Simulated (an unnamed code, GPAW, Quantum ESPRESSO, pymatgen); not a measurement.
# Which functional reproduces the cell of SiNi?, part 2 of 2

The experiment: a structure determination of SiNi (Kristallografiya 47 40 2002; from the Crystallography Open Database) gives coordinates of symmetry Pnma and, in the standard setting, a = 5.1752 Å, b = 3.3321 Å, c = 5.6094 Å; the temperature isn't stated. Of 1 other database entry left by a screen for date, conditions and known doubts (one for each paper, copies merged, outliers from papers on other subjects dropped), 1 agrees within 0.3 % on the edges; its volume differs by +0.5 %. The paper may order the axes otherwise. The database also has entries of this formula in Pmmn and P2_13, which weren't examined. The runs start from another database entry of the same phase, not among these (a = 5.1731 Å, b = 3.3381 Å, c = 5.6049 Å). The calculations give a static lattice, without the thermal and zero-point expansion that the measured cell holds, so a cell somewhat smaller than measured can be the better one. Measured, SiNi is antiferromagnetic below 700 K (arxiv:2303.11387), and the spin runs start from parallel moments. The base settings aren't converged: a denser mesh moves the PBE edges by up to 0.57 %. How near does each level of theory come, and at what cost?

Plane-wave DFT relaxations.

So far, conv a (Å): step 2 (PBE, the base run) 5.20; step 3 (PBEsol) 5.13.

## 4. RPBE

Level of this step: DFT, RPBE, plane waves, PAW files of the set soft_1, scalar-relativistic, ferromagnetic start, cell and ions relaxed at zero pressure, no thermal or zero-point expansion; PAW set soft_1 (unnamed code).

RPBE strengthens the exchange enhancement, which loosens bonds further than PBE does.

input.yaml

```yaml
crystal:
  lattice:
    - [5.1731, 0.0, 0.0]
    - [0.0, 3.3381, 0.0]
    - [0.0, 0.0, 5.6049]
  atoms:
    - { symbol: Si, position: [0.32128, 0.75, 0.0825] }
    - { symbol: Si, position: [0.17872, 0.25, 0.5825] }
    - { symbol: Si, position: [0.82128, 0.75, 0.4175] }
    - { symbol: Si, position: [0.67872, 0.25, 0.9175] }
    - { symbol: Ni, position: [0.00779, 0.25, 0.18752], spin: 1.0 }
    - { symbol: Ni, position: [0.49221, 0.75, 0.68752], spin: 1.0 }
    - { symbol: Ni, position: [0.50779, 0.25, 0.31248], spin: 1.0 }
    - { symbol: Ni, position: [0.99221, 0.75, 0.81248], spin: 1.0 }
magnetization:
  spin_polarized: true
kpoints:
  mp_grid: { grid: [7, 10, 6] }
scf:
  occupations: { method: fermi_dirac, width: 0.05 }
hamiltonian:
  xc: rpbe
  pseudopotentials: { kind: paw, paw: { folder: soft_1 } }
relax:
  f_tol: 0.01
  max_steps: 60
  cell: { stress_tol: 0.02 }
output:
  forces: true
  stress: true
```

Run with:

```
> dft run input.yaml --threads 4 --pin off --max-ram 16384MiB --backend cpu --events-out ev --progress --plain --runs-dir out
```

Numbers of over 12 decimals in the logs are rounded to 6 here.

What it wrote:

```text
[...]
Crystal: 8 atoms, lattice volume = 96.787 Å³
Basis set: ecut = 420 eV, 1905 PW (Γ), exchange–correlation on 72×48×80 points (8 copies of the dense FFT grid, shifted against one another)
Bands: 56, of which v1, the nominal top of the filled ones, is band 44 counted from 1 (43 counted from 0)
Symmetry: 8 space group operations
[...]
- { symbol: Si, position: [0.178947, 0.25, 0.581198] }
    - { symbol: Si, position: [0.821053, 0.75, 0.418802] }
    - { symbol: Si, position: [0.678947, 0.25, 0.918802] }
    - { symbol: Ni, position: [0.00744314, 0.25, 0.188617] }
    - { symbol: Ni, position: [0.492557, 0.75, 0.688617] }
    - { symbol: Ni, position: [0.507443, 0.25, 0.311383] }
    - { symbol: Ni, position: [0.992557, 0.75, 0.811383] }
[key lines of the parts left out:]
SCF converged after 12 iterations
Magnetization: -0.0000 μB (44.0000 up, 44.0000 down)
Free energy (F): -25938.318611 eV
Fermi energy:    14.155808 eV
P = ⅓ Tr σ = -0.0056 GPa (-0.056 kbar)
```

It took 72 s on 4 threads of Intel Xeon Platinum 8488C (Sapphire Rapids), shared host; peak memory 1.1 GiB; 4.5 min of CPU time.

Conventional cell: a = 5.2335 Å (+1.13 %), b = 3.3558 Å (+0.71 %), c = 5.6841 Å (+1.33 %); volume 12.479 Å³ an atom; the starting moments died out.

RPBE: volume error +3.2 %, against +1.1 % for PBE; the edges move by 0.86 % at most.

## 5. r2SCAN

The meta-GGA r2SCAN adds the kinetic-energy density and is more flexible than a GGA; it wants a higher cutoff. The cutoff is 500 eV.

input.yaml: that of step 4 with these lines changed.

```diff
@@ -21,3 +21,3 @@
 hamiltonian:
-  xc: rpbe
+  xc: r2scan
   pseudopotentials: { kind: paw, paw: { folder: soft_1 } }
```

What it wrote:

```text
[...]
Crystal: 8 atoms, lattice volume = 96.787 Å³
Basis set: ecut = 500 eV, 2451 PW (Γ), exchange–correlation on 160×100×180 points (64 copies of the dense FFT grid, shifted against one another)
Bands: 56, of which v1, the nominal top of the filled ones, is band 44 counted from 1 (43 counted from 0)
Symmetry: 8 space group operations
[...]
- { symbol: Si, position: [0.178998, 0.250000, 0.581585] }
    - { symbol: Si, position: [0.821002, 0.750000, 0.418415] }
    - { symbol: Si, position: [0.678998, 0.250000, 0.918415] }
    - { symbol: Ni, position: [0.00723373, 0.250000, 0.188787] }
    - { symbol: Ni, position: [0.492766, 0.750000, 0.688787] }
    - { symbol: Ni, position: [0.507234, 0.250000, 0.311213] }
    - { symbol: Ni, position: [0.992766, 0.750000, 0.811213] }
[key lines of the parts left out:]
SCF converged after 16 iterations
Magnetization: 0.0000 μB (44.0000 up, 44.0000 down)
Free energy (F): -25941.219316 eV
Fermi energy:    14.820009 eV
P = ⅓ Tr σ = -0.0015 GPa (-0.015 kbar)
```

The job ended after 2.4 min (4 threads; peak memory 1.3 GiB; 9.1 min of CPU time).

The PAW files were generated with PBE; the program regenerates their frozen core for this functional.

Conventional cell: a = 5.1421 Å (-0.64 %), b = 3.3165 Å (-0.47 %), c = 5.5917 Å (-0.32 %); volume 11.920 Å³ an atom; the starting moments died out.

r2SCAN: volume error -1.4 %, against +1.1 % for PBE; the edges move by 1.04 % at most.

## 6. PBE-D3(BJ)

A dispersion term is added to PBE, to see how much it pulls the cell in.

input.yaml: that of step 5 with these lines changed.

```diff
@@ -21,4 +21,5 @@
 hamiltonian:
-  xc: r2scan
+  xc: pbe
   pseudopotentials: { kind: paw, paw: { folder: soft_1 } }
+  dispersion: d3bj
 relax:
```

What it wrote:

```text
[...]
Crystal: 8 atoms, lattice volume = 96.787 Å³
Basis set: ecut = 420 eV, 1905 PW (Γ), exchange–correlation on 72×48×80 points (8 copies of the dense FFT grid, shifted against one another)
Bands: 56, of which v1, the nominal top of the filled ones, is band 44 counted from 1 (43 counted from 0)
Symmetry: 8 space group operations
[...]
- { symbol: Si, position: [0.177952, 0.25, 0.582742] }
    - { symbol: Si, position: [0.822048, 0.75, 0.417258] }
    - { symbol: Si, position: [0.677952, 0.25, 0.917258] }
    - { symbol: Ni, position: [0.00892764, 0.25, 0.186996] }
    - { symbol: Ni, position: [0.491072, 0.75, 0.686996] }
    - { symbol: Ni, position: [0.508928, 0.25, 0.313004] }
    - { symbol: Ni, position: [0.991072, 0.75, 0.813004] }
[key lines of the parts left out:]
SCF converged after 9 iterations
Magnetization: 0.0000 μB (44.0000 up, 44.0000 down)
Free energy (F): -25909.956961 eV
Fermi energy:    15.083431 eV
P = ⅓ Tr σ = 0.0032 GPa (0.032 kbar)
```

Run time: 55 s. Hardware: 4 threads; peak memory 1 GiB.

Conventional cell: a = 5.1427 Å (-0.63 %), b = 3.3040 Å (-0.84 %), c = 5.5605 Å (-0.87 %); volume 11.810 Å³ an atom; the starting moments died out.

PBE-D3(BJ): volume error -2.3 %, against +1.1 % for PBE; the edges move by 1.34 % at most.

## 7. PBE-D4

A dispersion term is added to PBE, to see how much it pulls the cell in. D4 scales its coefficients with the atomic charges, which D3 doesn't.

input.yaml: that of step 6 with these lines changed.

```diff
@@ -23,3 +23,3 @@
   pseudopotentials: { kind: paw, paw: { folder: soft_1 } }
-  dispersion: d3bj
+  dispersion: d4
 relax:
```

What it wrote:

```text
[...]
Crystal: 8 atoms, lattice volume = 96.787 Å³
Basis set: ecut = 420 eV, 1905 PW (Γ), exchange–correlation on 72×48×80 points (8 copies of the dense FFT grid, shifted against one another)
Bands: 56, of which v1, the nominal top of the filled ones, is band 44 counted from 1 (43 counted from 0)
Symmetry: 8 space group operations
[...]
- { symbol: Si, position: [0.178071, 0.25, 0.582685] }
    - { symbol: Si, position: [0.821929, 0.75, 0.417315] }
    - { symbol: Si, position: [0.678071, 0.25, 0.917315] }
    - { symbol: Ni, position: [0.00885501, 0.25, 0.187106] }
    - { symbol: Ni, position: [0.491145, 0.75, 0.687106] }
    - { symbol: Ni, position: [0.508855, 0.25, 0.312894] }
    - { symbol: Ni, position: [0.991145, 0.75, 0.812894] }
[key lines of the parts left out:]
SCF converged after 9 iterations
Magnetization: 0.0000 μB (44.0000 up, 44.0000 down)
Free energy (F): -25910.006171 eV
Fermi energy:    15.039382 eV
P = ⅓ Tr σ = 0.0036 GPa (0.036 kbar)
```

Wall time 61 s (4 threads); peak memory 1 GiB.

Conventional cell: a = 5.1458 Å (-0.57 %), b = 3.3064 Å (-0.77 %), c = 5.5658 Å (-0.78 %); volume 11.837 Å³ an atom; the starting moments died out.

PBE-D4: volume error -2.1 %, against +1.1 % for PBE; the edges move by 1.24 % at most.

## 8. r2SCAN+rVV10

Semilocal functionals miss long-range dispersion, so an attractive term is added, which should shrink the cell. rVV10 is a nonlocal functional of the density, not a sum over atom pairs. The cutoff is 500 eV.

input.yaml: that of step 7 with these lines changed.

```diff
@@ -21,5 +21,5 @@
 hamiltonian:
-  xc: pbe
+  xc: r2scan
   pseudopotentials: { kind: paw, paw: { folder: soft_1 } }
-  dispersion: d4
+  dispersion: rvv10
 relax:
```

What it wrote:

```text
[...]
Crystal: 8 atoms, lattice volume = 96.787 Å³
Basis set: ecut = 500 eV, 2451 PW (Γ), exchange–correlation on 180×120×192 points (64 copies of the dense FFT grid, shifted against one another)
Bands: 56, of which v1, the nominal top of the filled ones, is band 44 counted from 1 (43 counted from 0)
Symmetry: 8 space group operations
[...]
- { symbol: Si, position: [0.178734, 0.250000, 0.582027] }
    - { symbol: Si, position: [0.821266, 0.750000, 0.417973] }
    - { symbol: Si, position: [0.678734, 0.250000, 0.917973] }
    - { symbol: Ni, position: [0.00758903, 0.250000, 0.188312] }
    - { symbol: Ni, position: [0.492411, 0.750000, 0.688312] }
    - { symbol: Ni, position: [0.507589, 0.250000, 0.311688] }
    - { symbol: Ni, position: [0.992411, 0.750000, 0.811688] }
[key lines of the parts left out:]
SCF converged after 18 iterations
Magnetization: 0.0000 μB (44.0000 up, 44.0000 down)
Free energy (F): -25935.588029 eV
Fermi energy:    14.939424 eV
P = ⅓ Tr σ = 0.0000 GPa (0.000 kbar)
```

It took 4.2 min on 4 threads; peak memory 1.5 GiB.

Conventional cell: a = 5.1311 Å (-0.85 %), b = 3.3119 Å (-0.61 %), c = 5.5737 Å (-0.64 %); volume 11.840 Å³ an atom; the starting moments died out.

r2SCAN+rVV10: volume error -2.1 %, against -1.4 % for r2SCAN; the edges move by 0.32 % at most.

## 9. All runs together

```tsv
run	Δa (%)	Δb (%)	Δc (%)	ΔV (%)	largest atom shift from the start (Å)	wall time
PBE	+0.41	+0.22	+0.47	+1.1	0.005	58 s
PBEsol	-0.81	-0.36	-1.15	-2.3	0.010	64 s
RPBE	+1.13	+0.71	+1.33	+3.2	0.007	72 s
r2SCAN	-0.64	-0.47	-0.32	-1.4	0.008	2.4 min
PBE-D3(BJ)	-0.63	-0.84	-0.87	-2.3	0.007	55 s
PBE-D4	-0.57	-0.77	-0.78	-2.1	0.006	61 s
r2SCAN+rVV10	-0.85	-0.61	-0.64	-2.1	0.005	4.2 min
```

Shifts are changes of fractional coordinates times the final cell. The unnamed code times are on 4 threads of Intel Xeon Platinum 8488C (Sapphire Rapids), shared host.

## 10. Results

| Quantity | Value |
| --- | --- |
| measured volume | 12.091 Å³ an atom |
| range over the levels shown, base settings | -2.3 to +3.2 % |
| a, PBE | 5.1963 Å (measured 5.1752 Å) |
| b, PBE | 3.3395 Å (measured 3.3321 Å) |
| c, PBE | 5.6358 Å (measured 5.6094 Å) |

What this shows: Among the levels shown here at base settings, nearest the measured volume is PBE (+1.1 %) and furthest RPBE (+3.2 %). Thermal and zero-point motion add to the measured volume, from a few tenths of a percent in stiff or open networks to a few percent in soft salts, soft metals and crystals of the lightest elements, and a static lattice lacks it, so the fair target lies somewhat below the measured value, by an amount that wasn't calculated. The other entries differ from the reference by up to 0.5 % in volume. The order among levels that lie close together is therefore not settled, and convergence was looked at for the base level at most. Dispersion changes the volume by -3.4 points in PBE-D3(BJ), -3.2 points in PBE-D4 and -0.7 points in r2SCAN+rVV10. Pairwise terms ignore metallic screening; in a metal they tend to overbind, and a gain from them may be a cancelling of errors. A further PBE run with a denser mesh moved an edge by 0.57 % and the volume by 0.0 %, so the base settings aren't converged to better than that, and agreement or rank within it isn't safe. The moments die out at the base settings of every level shown, though SiNi is antiferromagnetic below 700 K (arxiv:2303.11387). The runs describe a non-magnetic state, since that order wasn't tried, while local moments usually persist far above the ordering temperature, so neither the errors nor their order are a fair test. Among the unnamed-code levels shown, wall times run from 55 s (PBE-D3(BJ)) to 4.2 min (r2SCAN+rVV10); they depend on the number of relaxation steps and on a shared host as well as on the functional. The series held 19 more runs that this account leaves out, of which 6 used unsound settings on purpose and 3 others didn't finish. A further level at base settings is among them, so «nearest», «furthest» and the ranges hold for the levels shown alone.

[Logs are printed without paths, hosts, clocks, repeated set-up lines and the standing remarks that a program may print on its own settings, such as how far it seeks lower states.]

[Hosts, paths, dates, database ids (printed as entryN), source tags and the programs' standing remarks are cut or masked in the printed files.]

[Quantum ESPRESSO's closing line is left out.]

[This study's Quantum ESPRESSO runs used version 7.5.]
